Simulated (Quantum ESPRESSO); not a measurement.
**CsPbCl3 (Pm-3m): functionals and potentials for phonons**

Aim: how far do the phonons of CsPbCl3 (Pm-3m) hang on the functional and the potentials?

Main program and level: Quantum ESPRESSO 7.5; DFT LDA, scalar-relativistic, plane waves, PseudoDojo norm-conserving pseudopotentials.

## (1) The structure

The structure is cubic, space group Pm-3m (No. 221). Conventional cell: a = 5.605 Å, b = 5.605 Å, c = 5.605 Å, α = 90.00°, β = 90.00°, γ = 90.00°. Nearest to Cs lie 12 Cl at 3.96 Å. Pb has 6 Cl at 2.80 Å nearest. Cl has 2 Pb at 2.80 Å and 4 Cs at 3.96 Å nearest. Farther neighbours and most contacts between anions are not listed.

## (2) A first look

Before anything dear is run, a loose run with smearing shows whether this is a metal and how far the cell is from rest.

probe.in

```
&control
   calculation = 'scf'
   prefix = 'x'
   outdir = './tmp'
   pseudo_dir = './pseudo'
   tprnfor = .true.
   tstress = .true.
   verbosity = 'high'
/
&system
   ibrav = 1
   celldm(1) = 10.59191493
   nat = 5
   ntyp = 3
   ecutwfc = 56.0
   occupations = 'smearing'
   smearing = 'gaussian'
   degauss = 0.01
/
&electrons
   conv_thr = 1.0d-07
   mixing_beta = 0.7
   electron_maxstep = 100
/
ATOMIC_SPECIES
 Cs    132.9055  Cs.upf
 Pb    207.2000  Pb.upf
 Cl     35.4500  Cl.upf
ATOMIC_POSITIONS crystal
 Cs     0.000000000   0.000000000   0.000000000
 Pb     0.500000000   0.500000000   0.500000000
 Cl     0.500000000   0.500000000   0.000000000
 Cl     0.000000000   0.500000000   0.500000000
 Cl     0.500000000   0.000000000   0.500000000
K_POINTS automatic
 4 4 4 0 0 0
```

Command:

```sh
OMP_NUM_THREADS=1 mpirun -n 4 pw.x -nk 4 -in probe.in > probe.out
```

Output:

```text
[banners, grids, parts of the stress and lines that vanish by symmetry left out]
Program PWSCF v.7.5
     bravais-lattice index     =            1
     lattice parameter (alat)  =      10.5919  a.u.
[...]
kinetic-energy cutoff     =      56.0000  Ry
     charge density cutoff     =     224.0000  Ry
     scf convergence threshold =      1.0E-07
[...]
Exchange-correlation= SLA  PW   NOGX NOGC
                           (   1   4   0   0   0   0   0)
[...]
48 Sym. Ops., with inversion, found
[...]
(     0          1          0      )
                  (     0          0          1      )
[...]
(  0.0000000  1.0000000  0.0000000 )
                  (  0.0000000  0.0000000  1.0000000 )
[...]
(     0         -1          0      )
                  (     0          0          1      )
[...]
( -1.0000000  0.0000000  0.0000000 )
                  (  0.0000000  1.0000000  0.0000000 )
[...]
number of k points=    10  Gaussian smearing, width (Ry)=  0.0100
[...]
End of self-consistent calculation
[...]
the Fermi energy is     4.7482 ev
!    total energy              =    -286.33486447 Ry
[...]
convergence has been achieved in   7 iterations
[...]
atom    1 type  1   force =     0.00000000    0.00000000    0.00000000
     atom    2 type  2   force =     0.00000000    0.00000000    0.00000000
     atom    3 type  3   force =     0.00000000    0.00000000    0.00000000
     atom    4 type  3   force =     0.00000000    0.00000000    0.00000000
     atom    5 type  3   force =     0.00000000    0.00000000    0.00000000
[...]
Total force =     0.000000     Total SCF correction =     0.000000
[...]
total   stress  (Ry/bohr**3)                   (kbar)     P=      -11.21
[...]
XML data file, charge density, pseudopotentials, collected wavefunctions

   JOB DONE.
```

Elapsed: 28 s, on 4 MPI ranks of Intel Xeon at 2.50GHz (Skylake/Cascade Lake), shared host.

This step gave:

- volume per atom: 35.22 Å³
- pressure: -1.121 GPa
- gap on the k-mesh: 1.738 eV

A gap of 1.7 eV opens on this mesh, so the crystal is taken as an insulator; the start stands at -1.1 GPa.

## (3) Relaxing the cell and atoms

The relaxation runs at a cutoff a fifth above that of the response, since stress converges more slowly with the basis than frequencies do. Forces and stress are brought to rest with tight thresholds.

relax.in

```
&control
   calculation = 'vc-relax'
   prefix = 'x'
   outdir = './tmp'
   pseudo_dir = './pseudo'
   tprnfor = .true.
   tstress = .true.
   forc_conv_thr = 2.0d-05
   etot_conv_thr = 1.0d-07
   nstep = 40
/
&system
   ibrav = 1
   celldm(1) = 10.59191493
   nat = 5
   ntyp = 3
   ecutwfc = 67
   occupations = 'fixed'
   nbnd = 24
/
&electrons
   conv_thr = 1.0d-11
   mixing_beta = 0.7
   electron_maxstep = 100
/
&ions
/
&cell
   press_conv_thr = 0.2
/
ATOMIC_SPECIES
 Cs    132.9055  Cs.upf
 Pb    207.2000  Pb.upf
 Cl     35.4500  Cl.upf
ATOMIC_POSITIONS crystal
 Cs     0.000000000   0.000000000   0.000000000
 Pb     0.500000000   0.500000000   0.500000000
 Cl     0.500000000   0.500000000   0.000000000
 Cl     0.000000000   0.500000000   0.500000000
 Cl     0.500000000   0.000000000   0.500000000
K_POINTS automatic
 4 4 4 0 0 0
```

Command:

```sh
OMP_NUM_THREADS=1 mpirun -n 4 pw.x -nk 4 -in relax.in > relax.out
```

Output:

```text
[banners, grids, parts of the stress and lines that vanish by symmetry left out]
[banner, memory and clock lines left out]
Program PWSCF v.7.5

[...]
kinetic-energy cutoff     =      67.0000  Ry
     charge density cutoff     =     268.0000  Ry
     scf convergence threshold =      1.0E-11
[...]
energy convergence thresh.=      1.0E-07
     force convergence thresh. =      2.0E-05
     press convergence thresh. =      2.0E-01
     Exchange-correlation= SLA  PW   NOGX NOGC
                           (   1   4   0   0   0   0   0)
[...]
48 Sym. Ops., with inversion, found
[...]
number of k points=    10
[...]
End of self-consistent calculation
[...]
highest occupied, lowest unoccupied level (ev):     3.8483    5.5867
!    total energy              =    -286.33507705 Ry
[...]
convergence has been achieved in  10 iterations
[...]
atom    1 type  1   force =     0.00000000    0.00000000    0.00000000
     atom    2 type  2   force =     0.00000000    0.00000000    0.00000000
     atom    3 type  3   force =     0.00000000    0.00000000    0.00000000
     atom    4 type  3   force =     0.00000000    0.00000000    0.00000000
     atom    5 type  3   force =     0.00000000    0.00000000    0.00000000
     Total force =     0.000000     Total SCF correction =     0.000000
[...]
total   stress  (Ry/bohr**3)                   (kbar)     P=      -11.00
[...]
number of bfgs steps    =   0
[...]
CELL_PARAMETERS (alat= 10.59191493)
[...]
ATOMIC_POSITIONS (crystal)
Cs               0.0000000000        0.0000000000        0.0000000000
Pb               0.5000000000        0.5000000000        0.5000000000
Cl               0.5000000000        0.5000000000        0.0000000000
Cl               0.0000000000        0.5000000000        0.5000000000
[...]
New effective cutoffs (rho, wfc):  268.79   67.24
[...]
End of self-consistent calculation
[...]
highest occupied, lowest unoccupied level (ev):     3.9340    5.6478
!    total energy              =    -286.33554351 Ry
[...]
convergence has been achieved in   7 iterations
[...]
atom    1 type  1   force =     0.00000000    0.00000000    0.00000000
     atom    2 type  2   force =     0.00000000    0.00000000    0.00000000
     atom    3 type  3   force =     0.00000000    0.00000000    0.00000000
     atom    4 type  3   force =     0.00000000    0.00000000    0.00000000
     atom    5 type  3   force =     0.00000000    0.00000000    0.00000000
     Total force =     0.000000     Total SCF correction =     0.000000
[...]
total   stress  (Ry/bohr**3)                   (kbar)     P=       -9.62
[...]
number of bfgs steps    =   1
[...]
WARNING: bfgs curvature condition failed, Theta= 0.918
[...]
CELL_PARAMETERS (alat= 10.59191493)
[...]
ATOMIC_POSITIONS (crystal)
[...]
New effective cutoffs (rho, wfc):  270.31   67.62
[...]
End of self-consistent calculation
[...]
highest occupied, lowest unoccupied level (ev):     4.0641    5.7402
!    total energy              =    -286.33612107 Ry
[...]
convergence has been achieved in   9 iterations
[...]
atom    1 type  1   force =     0.00000000    0.00000000    0.00000000
     atom    2 type  2   force =     0.00000000    0.00000000    0.00000000
     atom    3 type  3   force =     0.00000000    0.00000000    0.00000000
[...]
CELL_PARAMETERS (alat= 10.59191493)
[...]
ATOMIC_POSITIONS (crystal)
[...]
New effective cutoffs (rho, wfc):  275.34   68.88
[...]
End of self-consistent calculation
[...]
highest occupied, lowest unoccupied level (ev):     4.5012    6.0476
!    total energy              =    -286.33693042 Ry
[...]
convergence has been achieved in   8 iterations
[...]
Total force =     0.000000     Total SCF correction =     0.000000
[...]
total   stress  (Ry/bohr**3)                   (kbar)     P=        0.22
[...]
number of bfgs steps    =   4
[...]
CELL_PARAMETERS (alat= 10.59191493)
[...]
ATOMIC_POSITIONS (crystal)
[...]
New effective cutoffs (rho, wfc):  275.20   68.84
[...]
End of self-consistent calculation
[...]
highest occupied, lowest unoccupied level (ev):     4.4889    6.0390
!    total energy              =    -286.33693105 Ry
[...]
convergence has been achieved in   7 iterations
[...]
Total force =     0.000000     Total SCF correction =     0.000000
[...]
total   stress  (Ry/bohr**3)                   (kbar)     P=       -0.01
[...]
number of bfgs steps    =   5
[...]
small trust_radius: resetting bfgs history
[...]
CELL_PARAMETERS (alat= 10.59191493)
[...]
ATOMIC_POSITIONS (crystal)
[...]
New effective cutoffs (rho, wfc):  275.20   68.84
[...]
End of self-consistent calculation
[...]
highest occupied, lowest unoccupied level (ev):     4.4889    6.0391
!    total energy              =    -286.33693105 Ry
[...]
convergence has been achieved in   3 iterations
[...]
atom    3 type  3   force =     0.00000000    0.00000000    0.00000000
     atom    4 type  3   force =     0.00000000    0.00000000    0.00000000
     atom    5 type  3   force =     0.00000000    0.00000000    0.00000000
     Total force =     0.000000     Total SCF correction =     0.000000
[...]
total   stress  (Ry/bohr**3)                   (kbar)     P=       -0.01
[...]
bfgs converged in   7 scf cycles and   6 bfgs steps
[...]
End of BFGS Geometry Optimization
     Final enthalpy           =    -286.3369310502 Ry
     File ./tmp/x.bfgs deleted, as requested
[...]
CELL_PARAMETERS (alat= 10.59191493)
[...]
ATOMIC_POSITIONS (crystal)
[...]
Cl               0.0000000000        0.5000000000        0.5000000000
Cl               0.5000000000        0.0000000000        0.5000000000
[...]
Final scf calculation at the relaxed structure.
[...]
kinetic-energy cutoff     =      67.0000  Ry
     charge density cutoff     =     268.0000  Ry
     scf convergence threshold =      1.0E-13
[...]
press convergence thresh. =      2.0E-01
     Exchange-correlation= SLA  PW   NOGX NOGC
                           (   1   4   0   0   0   0   0)
[...]
48 Sym. Ops., with inversion, found
[...]
number of k points=    10
[...]
c_bands:  1 eigenvalues not converged
     c_bands:  1 eigenvalues not converged
     c_bands:  1 eigenvalues not converged
[...]
End of self-consistent calculation
[...]
highest occupied, lowest unoccupied level (ev):     4.4889    6.0391
!    total energy              =    -286.33692713 Ry
[...]
convergence has been achieved in  13 iterations
[...]
atom    1 type  1   force =     0.00000000    0.00000000    0.00000000
     atom    2 type  2   force =     0.00000000    0.00000000    0.00000000
     atom    3 type  3   force =     0.00000000    0.00000000    0.00000000
     atom    4 type  3   force =     0.00000000    0.00000000    0.00000000
     atom    5 type  3   force =     0.00000000    0.00000000    0.00000000
     Total force =     0.000000     Total SCF correction =     0.000000
[...]
total   stress  (Ry/bohr**3)                   (kbar)     P=       -0.01
[...]
XML data file, charge density, pseudopotentials, collected wavefunctions
```

It took 7.1 min on 4 MPI ranks; 27 min of CPU time.

Step by step:

```csv
step,energy less that of the first step (eV),largest force (eV/Å),pressure (GPa),volume (Å³)
1,0.0000,0.0000,-1.10,176.09
2,-0.0063,0.0000,-0.96,175.10
3,-0.0142,0.0000,-0.75,173.63
4,-0.0221,0.0000,-0.41,171.44
5,-0.0252,0.0000,0.02,168.90
6,-0.0252,0.0000,0.00,169.03
7,-0.0252,0.0000,0.00,169.03
8,-0.0252,0.0000,0.00,169.03
```

```csv
"conventional cell, symmetrised",before,after,change
a (Å),5.605,5.529,-1.4 %
b (Å),5.605,5.529,-1.4 %
c (Å),5.605,5.529,-1.4 %
volume (Å³/atom),35.22,33.81,-4.0 %
```

Final coordinates:

```xyz
5
Lattice="5.5290 0.0000 0.0000 0.0000 5.5290 0.0000 0.0000 0.0000 5.5290" Properties=species:S:1:pos:R:3 pbc="T T T"
Cs    0.0000    0.0000    0.0000
Pb    2.7645    2.7645    2.7645
Cl    2.7645    2.7645    0.0000
Cl    0.0000    2.7645    2.7645
Cl    2.7645    0.0000    2.7645
```

The last row of the table of steps is pw.x's closing run on a basis chosen anew for the final cell, so its energy can jump.

Read from the output:

| Quantity | Value |
| --- | --- |
| volume per atom | 33.81 Å³ |
| pressure | -0.001 GPa |
| gap on the k-mesh | 1.550 eV |

The volume changes by -4.0 % from the cell with which this run began.

## (4) Self-consistent run for the response

The response is built on this ground state, so it is converged far tighter than an energy would need. With a gap, occupations are fixed, which also allows the response to an electric field.

scf.in

```
&control
   calculation = 'scf'
   prefix = 'x'
   outdir = './tmp'
   pseudo_dir = './pseudo'
   tprnfor = .true.
   tstress = .true.
/
&system
   ibrav = 1
   celldm(1) = 10.44838797
   nat = 5
   ntyp = 3
   ecutwfc = 56.0
   occupations = 'fixed'
   nbnd = 24
/
&electrons
   conv_thr = 1.0d-12
   mixing_beta = 0.7
   electron_maxstep = 100
/
ATOMIC_SPECIES
 Cs    132.9055  Cs.upf
 Pb    207.2000  Pb.upf
 Cl     35.4500  Cl.upf
ATOMIC_POSITIONS crystal
 Cs     0.000000000   0.000000000   0.000000000
 Pb     0.500000000   0.500000000   0.500000000
 Cl     0.500000000   0.500000000   0.000000000
 Cl     0.000000000   0.500000000   0.500000000
 Cl     0.500000000   0.000000000   0.500000000
K_POINTS automatic
 4 4 4 0 0 0
```

Command:

```sh
OMP_NUM_THREADS=1 mpirun -n 4 pw.x -nk 4 -in scf.in > scf.out
```

Output:

```text
[banners, grids, parts of the stress and lines that vanish by symmetry left out]
[banner, memory and clock lines left out]
Program PWSCF v.7.5

[...]
kinetic-energy cutoff     =      56.0000  Ry
     charge density cutoff     =     224.0000  Ry
     scf convergence threshold =      1.0E-12
[...]
Exchange-correlation= SLA  PW   NOGX NOGC
                           (   1   4   0   0   0   0   0)
[...]
48 Sym. Ops., with inversion, found
[...]
number of k points=    10
[...]
End of self-consistent calculation
[...]
highest occupied, lowest unoccupied level (ev):     4.4891    6.0391
!    total energy              =    -286.33671248 Ry
[...]
convergence has been achieved in  12 iterations
[...]
atom    1 type  1   force =     0.00000000    0.00000000    0.00000000
     atom    2 type  2   force =     0.00000000    0.00000000    0.00000000
     atom    3 type  3   force =     0.00000000    0.00000000    0.00000000
     atom    4 type  3   force =     0.00000000    0.00000000    0.00000000
     atom    5 type  3   force =     0.00000000    0.00000000    0.00000000
     Total force =     0.000000     Total SCF correction =     0.000000
[...]
total   stress  (Ry/bohr**3)                   (kbar)     P=       -0.24
[...]
XML data file, charge density, pseudopotentials, collected wavefunctions
```

Wall time 49 s (4 MPI ranks); 3.2 min of CPU time.

Read from the output:

```yaml
pressure: -0.02400 GPa
```

The cell stands at -0.024 GPa, close enough for phonons.

(Continued in part 2 of 5.)

[Host names and launcher messages were left out of these logs when they were recorded.]

[Logs are printed without paths, hosts, clocks, repeated set-up lines and the standing remarks that a program may print on its own settings, such as how far it seeks lower states.]

[Hosts, paths, dates, database ids (printed as entryN), source tags and the programs' standing remarks are cut or masked in the printed files.]
